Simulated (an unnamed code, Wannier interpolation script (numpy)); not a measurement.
# CoPd: Hall response at cheaper and tighter settings

Aim: repeat the whole chain for CoPd with tighter settings, and see what each step buys.

Method: PBEsol, plane waves, spinors with spin–orbit coupling; Wannier interpolation on the unnamed code's states.

**1. Set-up**

The structure is trigonal, space group R-3m (No. 166). The conventional cell has a = 2.692 Å, b = 2.692 Å, c = 12.882 Å, α = 90.00°, β = 90.00°, γ = 120.00°. Nearest to Co lie 6 Pd at 2.65 Å and 6 Co at 2.69 Å. Pd has 6 Co at 2.65 Å and 6 Pd at 2.69 Å nearest. Farther neighbours are not listed.

The cell is taken from the Materials Project. The cell comes from a database of computed structures and need not be a phase that has been made.

**2. SCF on spinors, the unnamed code**

Anomalous and spin Hall currents need spin–orbit coupling here, so the states are spinors from the start. The run fixes the density and the energy scale for the windows of the Wannier step. With the coupling on, the direction of the moments lowers the symmetry and decides which components may be finite. A path through the zone is solved too, as a test for the model.

Starting order: parallel moments, majority spin along (0.00, 0.00, 1.00).

The input, input.yaml:

```yaml
crystal:
  lattice:
    - [1.3459330638, 0.7770748167, 4.2939193827]
    - [-1.3459330638, 0.7770748167, 4.2939193827]
    - [0.0, -1.5541496334, 4.2939193827]
  atoms:
    - { symbol: Co, position: [0.0, 0.0, 0.0], spin: 2.0, spin_axis: [0.0, 0.0, 1.0] }
    - { symbol: Pd, position: [0.5, 0.5, 0.5] }
kpoints:
  mp_grid: { grid: [7, 7, 7] }
  band_path:
    path:
      - [0.0, 0.0, 0.0]
      - [0.5, 0.5, 0.5]
      - [0.8114996686, 0.1885003314, 0.5]
      - [0.5, -0.1885003314, 0.1885003314]
      - [0.5, 0.0, 0.0]
      - [0.0, 0.0, 0.0]
    npoints: 15
scf:
  occupations: { method: fermi_dirac, width: 0.05 }
  n_extra_bands: 19
  max_iter: 120
hamiltonian:
  xc: pbesol
  pseudopotentials: { kind: nc_fr }
magnetization:
  noncollinear: true
  spin_orbit: true
basis:
  ecutwfc: 910.0
output:
  write_bands: true
  eigenvalues: true
checkpoint:
  write: ck
```

The run is started by

```sh
> dft run input.yaml --threads 2 --pin off --max-ram 5120MiB --backend cpu --events-out ev --progress --plain --runs-dir out
```

Numbers of over 12 decimals in the logs are rounded to 6 here.

The program printed:

```text
Warning: basis.ecutwfc = 910 eV is below the records' recommended 1306.14654 eV, and the density's cutoff is lower with it unless basis.ecutrho_ratio is high enough to keep the records' density cutoff: compare with a run at a higher cutoff
[...]
k-point 0: bands = [... 31 lower, 17.1527, 17.6843, 17.8324, 18.2797, 18.3578, 18.8080, 18.8218, 19.2539, ... 15 higher]
  k-point 1: bands = [... 31 lower, 16.9099, 17.2901, 17.6144, 17.8236, 18.2191, 18.4973, 19.1811, 20.7811, ... 15 higher]
  k-point 2: bands = [... 31 lower, 17.0403, 17.3245, 17.3753, 17.5522, 18.3211, 18.8495, 19.0270, 22.9661, ... 15 higher]
  k-point 43: bands = [... 31 lower, 16.8079, 17.0076, 17.2396, 17.7868, 17.8036, 18.1399, 18.2253, 18.8997, ... 15 higher]
[key lines of the parts left out:]
SCF converged after 15 iterations
Magnetization: |M| = 2.0313 μB,  M = (-0.0000, +0.0000, +2.0313) μB
Free energy (F): -7826.309749 eV
Fermi energy:    18.587522 eV
```

Elapsed: 42 s, on 2 threads of Arm Neoverse V2, shared host; peak memory 0.53 GiB.

Read from the output:

| Property | Result |
| --- | --- |
| Fermi energy | 18.59 eV |
| magnetization | 2.031 μB |

The run ends ferromagnetic, in the typed pattern.

The cutoff lies under the one recommended for these potentials, to save time; total energies need not be converged at it.

**3. Overlaps and projections**

Hall sums need up to millions of k-points, far too many to solve directly. Wannier functions carry the Hamiltonian from a coarse mesh to any point. States in the frozen window are kept exactly on the mesh, and the wide outer window gives the s and p orbitals states to project on.

Trial orbitals: Co 4s, Co 4p, Co 3d, Pd 5s, Pd 5p and Pd 4d (36 spinor functions). The windows are counted from the Fermi energy of the run before: outer to 43.9 eV above it, frozen to 2.0 eV.

input.yaml, the sections that differ from step 2:

```yaml
kpoints:
  mp_grid: { grid: [7, 7, 7] }
checkpoint:
  read: ck
  post_process_only: true
output:
  wannier:
    kmesh: [5, 5, 5]
    projections:
      - { species: Co, l: s, shell: 4 }
      - { species: Co, l: p, shell: 4 }
      - { species: Co, l: d, shell: 3 }
      - { species: Pd, l: s, shell: 5 }
      - { species: Pd, l: p, shell: 5 }
      - { species: Pd, l: d, shell: 4 }
    seedname: w
    disentanglement:
      window: [10.31, 62.53]
      frozen_window: [10.31, 20.59]
      conv_tol: 1.0e-07
      mix: 1.0
    minimise: true
    conv_tol: 1.0e-05
    max_iter: 1500
    write_tb: true
    ahc: { kmesh: [20, 20, 20], sigma_tolerance_s_per_cm: 50.0 }
# crystal, scf, hamiltonian, magnetization, basis: as in step 2
```

The program printed:

```text
[...]
Co: the file doesn't list 4p, so it is added from the neutral free atom
Pd: the file doesn't list 5s, so it is added from the neutral free atom
Pd: the file doesn't list 5p, so it is added from the neutral free atom
[...]
Crystal: 2 atoms, lattice volume = 26.946 Å³
Basis set: ecut = 910 eV, 1713 PW (Γ), FFT grids on a1−a3, a2−a3, a3
[...]
WARN: <dir> 1602 periodic images of 1602 elements of H(R) lie 4.88e-4 to 1.95e-3 Å beyond their element's nearest image, near the 9.77e-4 Å window within which an element is shared among its images; whether they share it moves the interpolated H(k) by 5.1e-2 eV (Frobenius norm, root mean square over the Brillouin zone); at the model's own mesh points H(k) does not change
[key lines of the parts left out:]
Magnetization: |M| = 2.0313 μB,  M = (+0.0000, +0.0000, +2.0313) μB
Free energy (F): -7826.309749 eV
Fermi energy:    18.587522 eV
```

Elapsed: 7.5 min, on 2 threads; peak memory 1.6 GiB; 15 min of CPU time.

Read from the output:

* gauge-invariant spread: 23.02 Å²
* total spread: 29.31 Å²
* line searches of the spread: 71
* subspace iterations: 73
* mean miss of frozen states between mesh points: 0.008231 eV

The run warns that some states missed the solver's threshold; the test on the path below shows whether that reached the model.

**4. Interpolation on dense meshes**

The Berry curvature peaks sharply where spin–orbit coupling splits states near the Fermi energy, so the sum is repeated on finer meshes, and a temperature smooths the occupation step.

A script picks the subspace from the projections, lowers the spread by a short descent, and takes spin and orbital operators from the orthonormalised projections. Pairs of states closer than 0.02 eV are damped in the spin and orbital sums (the key broadening serves the optics alone). Meshes are rounded to multiples of the Wannier mesh, and the results are averaged over the point group, which imposes its zeros and equalities. The tops of the windows are set anew from the energies on the Wannier mesh. The key l_leaves_out drops the listed p shells from the orbital operator. Vectors are given as (σ_yz, σ_zx, σ_xy). The axis is that of the majority spin, which the programs print as a positive magnetization (up less down electrons); the magnetic moment of electrons points against their spin, so papers that count along it give the other sign.

The input, berry.in:

```
seed = w
model = projections
fermi_energy = 18.58752
temperature = 100
threads = 2
electrons = 19
moments = -0.000 0.000 1.807  0.000 0.000 0.213
meshes = 15 15 15  30 30 30  45 45 45
reduce_mesh = true
outer_window = 10.31 60.64
frozen_window = 10.31 20.59
subspace_iterations = 15
spread_steps = 150
start = atomic
l_leaves_out = 2 5  # p shells of the metals
broadening = 0.05
plane = -0.0 -0.5 -0.5  0 1 0  0 0 1
plane_points = 61
node_window = 0.2
node_mesh = 14
tight_binding_limit = true
bands_file = bands.tsv
path = 0 0 0  0.5 0.5 0.5  0.81149967 0.18850033 0.5  0.5 -0.18850033 0.18850033  0.5 0 -0  0 0 0
check_window = 1.5
```

The run is started by

```sh
> python berry.py berry.in
```

The program printed:

```text
Wannier interpolation of Berry-phase quantities

 bands 86, functions 36, k-points 125 (5 5 5), neighbours 8
 states in the outer window: 58 to 69; frozen: 20 to 24
 subspace: Omega_I = 23.5915 A^2 after 15 iterations; least singular value of the projections 3.67e-02; spread descent 59 steps; share on the trial orbitals 0.9909
 total spread 38.3386 A^2
   n      centre (A)                     spread (A^2)
   1    0.0000    0.0000    0.0000     1.3637
   2    0.0000    0.0000    0.0000     1.3789
   3    0.0000    0.0000    0.0000     1.6813
   4    0.0000    0.0000    0.0000     1.7183
   5    0.0000    0.0000    0.0000     1.5632
   6    0.0000    0.0000    0.0000     1.5961
[...]
sums are averaged over 12 operations of the point group (6 with time reversal)
 Fermi level of the model for 19 electrons at 100 K: 18.5454 eV (-42 meV from the typed one)

 bands on the path within 1.5 eV of the Fermi level: miss against the run's own, r.m.s. 10.8 meV, largest 164 meV (1112 levels)
 model ready after 20 s

 anomalous Hall conductivity at the Fermi level (S/cm)
   mesh            T = 0: yz          zx          xy    |  T: yz          zx          xy       seconds   points summed
   15   15   15          0.0         0.0      -179.6  |         0.0         0.0      -167.2       4.9      3375
   30   30   30          0.0         0.0       -37.4  |         0.0         0.0       -28.9       5.7      4000
   45   45   45          0.0         0.0      -193.6  |         0.0         0.0      -339.5      13.7     10625
 mesh 15 15 15: spin Hall z:xy x:yz y:zx     306.3     787.2     981.3; orbital    1445.7    2171.0    1830.9; Nernst   0.000   0.000  -1.221
 mesh 30 30 30: spin Hall z:xy x:yz y:zx     329.2    1024.1     572.7; orbital    1399.0    2215.9    1775.4; Nernst   0.000   0.000  -0.116
 mesh 45 45 45: spin Hall z:xy x:yz y:zx     286.6    1201.2     678.8; orbital    1386.2    2233.3    1819.4; Nernst   0.000   0.000   1.928
 without the off-diagonal position elements, mesh 30 30 30, at T:         0.0         0.0       -23.4
 largest part removed by the averaging on the shifted mesh 15 15 15 (noise of model and mesh): ahc 121, shc 848, ohc 459

 at the Fermi level, T = 100 K: states below 18.991, density of states 2.096 /eV a cell
 anomalous Nernst conductivity yz zx xy (A/(m K)):     0.000     0.000     1.928
 plasma energies xx yy zz (eV):    5.950    5.950    5.927
 spin moment of the model (muB):    0.000    0.000    2.187
 orbital moment about the atoms (muB):   0.0000   0.0000   0.1478
 spin Hall conductivity ((hbar/e) S/cm); rows current, columns field
   x       138.0        0.0        0.0
             0.0     -138.0     1201.2
             0.0     -678.8        0.0
   y         0.0     -138.0    -1201.2
          -138.0        0.0        0.0
           678.8        0.0        0.0
   z         0.0      286.6        0.0
          -286.6        0.0        0.0
             0.0        0.0        0.0
 orbital (atom-centred) Hall conductivity ((hbar/e) S/cm); rows current, columns field
   x      -113.4        0.0        0.0
             0.0      113.4     2233.3
             0.0    -1819.4        0.0
   y         0.0      113.4    -2233.3
           113.4        0.0        0.0
          1819.4        0.0        0.0
   z         0.0     1386.2        0.0
         -1386.2        0.0        0.0
             0.0        0.0        0.0
[...]
curvature map on 61 x 61 points: largest |Omega| x y z (A^2)      337.2      274.8       85.9

 touching points of neighbouring bands within 0.2 eV: 25 found (18 s; the search isn't exhaustive)
    k (fractional)              lower band  E-EF (eV)  Chern number
  -0.4635   0.0279   0.1190       18      -0.006 line or unresolved
   0.0279  -0.4635   0.1190       18      -0.006 line or unresolved
   0.0298   0.1234  -0.4631       18      -0.002 line or unresolved
   0.1234   0.0298  -0.4631       18      -0.002 line or unresolved
  -0.4633   0.1180   0.0277       18      -0.007 line or unresolved
   0.1180  -0.4633   0.0277       18      -0.007 line or unresolved
   0.0989   0.0197  -0.4658       18      -0.022 line or unresolved
   0.0206  -0.4656   0.1016       18      -0.020 line or unresolved
  -0.4656   0.0206   0.1016       18      -0.020 line or unresolved
  -0.4573  -0.4573   0.0329       16      -0.136       +1
   0.0333  -0.4566  -0.4566       16      -0.138       +1
  -0.4566   0.0333  -0.4566       16      -0.138       +1
  -0.0298  -0.1234   0.4631       18      -0.002 line or unresolved
  -0.1234  -0.0298   0.4631       18      -0.002 line or unresolved
   0.4633  -0.1180  -0.0277       18      -0.007 line or unresolved
  -0.1180   0.4633  -0.0277       18      -0.007 line or unresolved
  -0.0279   0.4635  -0.1191       18      -0.006 line or unresolved
   0.4635  -0.0279  -0.1191       18      -0.006 line or unresolved
   0.1339   0.1339   0.1099       21      -0.187       +1
  -0.4563  -0.4563   0.0073       17      -0.163       +1
  -0.4559   0.0072  -0.4558       17      -0.165       +1
   0.0072  -0.4559  -0.4558       17      -0.165       +1
  -0.0333   0.4566   0.4566       16      -0.138       -1
   0.4566  -0.0333   0.4566       16      -0.138       -1
   0.4573   0.4573  -0.0329       16      -0.136       -1

 done after 72 s
```

Run time: 73 s. Hardware: 2 threads; peak memory 0.6 GiB; 1.7 min of CPU time.

Counting electrons on the dense mesh moves the Fermi energy by -42 meV from the typed one; the mesh and smearing of the self-consistent run and the miss of the model all enter. All sums of the script use the moved value.

The model follows the run's bands within 1.5 eV of the Fermi energy to 11 meV r.m.s. and 164 meV at worst, inside the 50 and 400 meV that were set as limits.

On the meshes from coarse to fine the Hall conductivity along the spin axis at 100 K reads -167, -29 and -340 S/cm. The last step changes it by about 91 %, so the sum is not converged.

On the meshes from coarse to fine the spin Hall component z:xy at 100 K reads 306, 329 and 287 (hbar/e) S/cm. The last step changes it by about 15 %, so the sum is not converged.

T = 100 K, mesh [45, 45, 45]. Anomalous Hall conductivity, xy against shift of the Fermi energy, zero at the neutral filling:

shift of the Fermi energy (eV), anomalous Hall conductivity, xy (S/cm) and a bar from the least value:
```
    -1.50       -458 ##################
    -1.40       -943 ###############
    -1.35      -1383 ############
    -1.25      -1716 ##########
    -1.20      -2109 #######
    -1.10      -3241 
    -1.00      -3028 #
    -0.95      -2036 ########
    -0.85      -2252 ######
    -0.75      -1385 ############
    -0.70      -1240 #############
    -0.60      -1932 ########
    -0.55      -1463 ###########
    -0.45       -674 ################
    -0.35       -470 ##################
    -0.30       -431 ##################
    -0.20       -258 ###################
    -0.10        120 #####################
    -0.05        -50 ####################
     0.00       -340 ##################
     0.05       -136 ####################
     0.10       -168 ####################
     0.20        379 #######################
     0.30        433 #######################
     0.35         67 #####################
     0.45        146 ######################
     0.55        618 #########################
     0.60       1044 ###########################
     0.70       1469 ##############################
     0.75       1389 #############################
     0.85       1380 #############################
     0.95        959 ###########################
     1.00       1069 ###########################
     1.10        327 #######################
     1.20        220 ######################
     1.25        185 ######################
     1.35        147 ######################
     1.40        132 #####################
     1.50        107 #####################
```

T = 100 K, mesh [45, 45, 45]. Table of spin Hall conductivity, z:xy by shift of the Fermi energy, zero at the neutral filling:

| shift of the Fermi energy (eV) | spin Hall conductivity, z:xy ((hbar/e) S/cm) |
| --- | --- |
| -1.50 | 283 |
| -1.40 | 315 |
| -1.35 | 273 |
| -1.25 | 350 |
| -1.20 | 671 |
| -1.10 | 474 |
| -1.00 | 796 |
| -0.95 | 746 |
| -0.85 | 902 |
| -0.75 | 836 |
| -0.70 | 889 |
| -0.60 | 286 |
| -0.55 | 416 |
| -0.45 | 340 |
| -0.35 | 611 |
| -0.30 | 489 |
| -0.20 | 567 |
| -0.10 | 517 |
| -0.05 | 399 |
| 0.00 | 287 |
| 0.05 | 318 |
| 0.10 | 321 |
| 0.20 | 318 |
| 0.30 | 331 |
| 0.35 | 182 |
| 0.45 | 272 |
| 0.55 | 559 |
| 0.60 | 694 |
| 0.70 | 867 |
| 0.75 | 933 |
| 0.85 | 909 |
| 0.95 | 576 |
| 1.00 | 499 |
| 1.10 | 250 |
| 1.20 | 179 |
| 1.25 | 161 |
| 1.35 | 150 |
| 1.40 | 137 |
| 1.50 | 110 |

**5. SCF on spinors, the unnamed code**

The chain is run anew with the cutoff, the self-consistent mesh, the Wannier mesh and the top of the frozen window raised together, so their effects aren't told apart.

Starting order: parallel moments, majority spin along (0.00, 0.00, 1.00).

input.yaml, the sections that differ from step 3:

```yaml
kpoints:
  mp_grid: { grid: [9, 9, 9] }
  band_path:
    path:
      - [0.0, 0.0, 0.0]
      - [0.5, 0.5, 0.5]
      - [0.8114996686, 0.1885003314, 0.5]
      - [0.5, -0.1885003314, 0.1885003314]
      - [0.5, 0.0, 0.0]
      - [0.0, 0.0, 0.0]
    npoints: 15
basis:
  ecutwfc: 1040.0
output:
  write_bands: true
  eigenvalues: true
checkpoint:
  write: ck
# crystal, scf, hamiltonian, magnetization: as in step 3
```

The run is started by

```sh
> dft run input.yaml --threads 2 --pin off --max-ram 5120MiB --backend cpu --events-out ev --progress --plain --runs-dir out
```

The program printed:

```text
[...]
Crystal: 2 atoms, lattice volume = 26.946 Å³
Basis set: ecut = 1040 eV, 2045 PW (Γ), FFT grids on a1−a3, a2−a3, a3
Bands: 54, of which v1, the nominal top of the filled ones, is band 35 counted from 1 (34 counted from 0)
Symmetry: 6 space group operations + 6 with time reversal
[...]
k-points: 85 of 729 (time reversal used)
[...]
k-point 0: bands = [... 31 lower, 17.1772, 17.6694, 17.8185, 18.3057, 18.3834, 18.8081, 18.8129, 19.2379, ... 15 higher]
  k-point 1: bands = [... 31 lower, 16.8566, 17.2686, 17.6571, 17.9616, 18.2947, 18.4500, 19.2095, 20.2292, ... 15 higher]
  k-point 2: bands = [... 31 lower, 17.0639, 17.2428, 17.4413, 17.6554, 18.1174, 18.7222, 19.0401, 22.0485, ... 15 higher]
  k-point 84: bands = [... 31 lower, 16.7411, 17.0994, 17.1681, 17.5563, 17.8474, 18.0147, 18.1429, 18.8523, ... 15 higher]
[key lines of the parts left out:]
SCF converged after 15 iterations
Magnetization: |M| = 2.1095 μB,  M = (+0.0000, +0.0000, +2.1095) μB
Free energy (F): -7827.207307 eV
Fermi energy:    18.593760 eV
```

Wall time 80 s (2 threads); peak memory 0.78 GiB; 2.7 min of CPU time.

Read from the output:

```yaml
fermi_energy: 18.59 eV
magnetization: 2.109 μB
```

The run ends ferromagnetic, in the typed pattern.

Against the run before, the free energy moves by -449 meV an atom.

**6. Wannier functions**

The Wannier step is made anew for this run.

Trial orbitals: Co 4s, Co 4p, Co 3d, Pd 5s, Pd 5p and Pd 4d (36 spinor functions). The windows are counted from the Fermi energy of the run before: outer to 43.9 eV above it, frozen to 3.0 eV.

input.yaml, the sections that differ from step 5:

```yaml
kpoints:
  mp_grid: { grid: [9, 9, 9] }
checkpoint:
  read: ck
  post_process_only: true
output:
  wannier:
    kmesh: [6, 6, 6]
    projections:
      - { species: Co, l: s, shell: 4 }
      - { species: Co, l: p, shell: 4 }
      - { species: Co, l: d, shell: 3 }
      - { species: Pd, l: s, shell: 5 }
      - { species: Pd, l: p, shell: 5 }
      - { species: Pd, l: d, shell: 4 }
    seedname: w
    disentanglement:
      window: [10.3, 62.53]
      frozen_window: [10.3, 21.59]
      conv_tol: 1.0e-07
      mix: 1.0
    minimise: true
    conv_tol: 1.0e-05
    max_iter: 1500
    write_tb: true
    ahc: { kmesh: [24, 24, 24], sigma_tolerance_s_per_cm: 10.0 }
# crystal, scf, hamiltonian, magnetization, basis: as in step 5
```

The program printed:

```text
[...]
Co: the file doesn't list 4p, so it is added from the neutral free atom
Pd: the file doesn't list 5s, so it is added from the neutral free atom
Pd: the file doesn't list 5p, so it is added from the neutral free atom
[...]
Crystal: 2 atoms, lattice volume = 26.946 Å³
Basis set: ecut = 1040 eV, 2045 PW (Γ), FFT grids on a1−a3, a2−a3, a3
[...]
k-point 0: bands = [... 31 lower, 17.1772, 17.6694, 17.8185, 18.3057, 18.3834, 18.8081, 18.8129, 19.2379, ... 15 higher]
  k-point 1: bands = [... 31 lower, 16.8566, 17.2686, 17.6571, 17.9616, 18.2947, 18.4500, 19.2095, 20.2292, ... 15 higher]
  k-point 2: bands = [... 31 lower, 17.0639, 17.2428, 17.4413, 17.6554, 18.1174, 18.7222, 19.0401, 22.0485, ... 15 higher]
  k-point 84: bands = [... 31 lower, 16.7411, 17.0994, 17.1681, 17.5563, 17.8474, 18.0147, 18.1429, 18.8523, ... 15 higher]
[...]
[key lines of the parts left out:]
Magnetization: |M| = 2.1095 μB,  M = (+0.0000, +0.0000, +2.1095) μB
Free energy (F): -7827.207307 eV
Fermi energy:    18.593760 eV
```

It took 17 min on 2 threads; peak memory 2.9 GiB.

This step gave:

| Item | Value |
| --- | --- |
| gauge-invariant spread | 23.77 Å² |
| total spread | 30.22 Å² |
| line searches of the spread | 61 |
| subspace iterations | 111 |
| mean miss of frozen states between mesh points | 0.005405 eV |

The run warns that some states missed the solver's threshold; the test on the path below shows whether that reached the model.

(Continued in part 2 of 2.)

[Logs and program files are shortened in this print: banners, set-up blocks, solver, clock and traceback lines can be left out without a mark of their own.]

[Logs are printed without paths, hosts, clocks, repeated set-up lines and the standing remarks that a program may print on its own settings, such as how far it seeks lower states.]

[Hosts, paths, dates, database ids (printed as entryN), source tags and the programs' standing remarks are cut or masked in the printed files.]

[Where a cell is said to come from a database of computed structures, the database is the Materials Project.]

[Lattice constants of own cells that a recipe calls measured were typed without a cited source.]
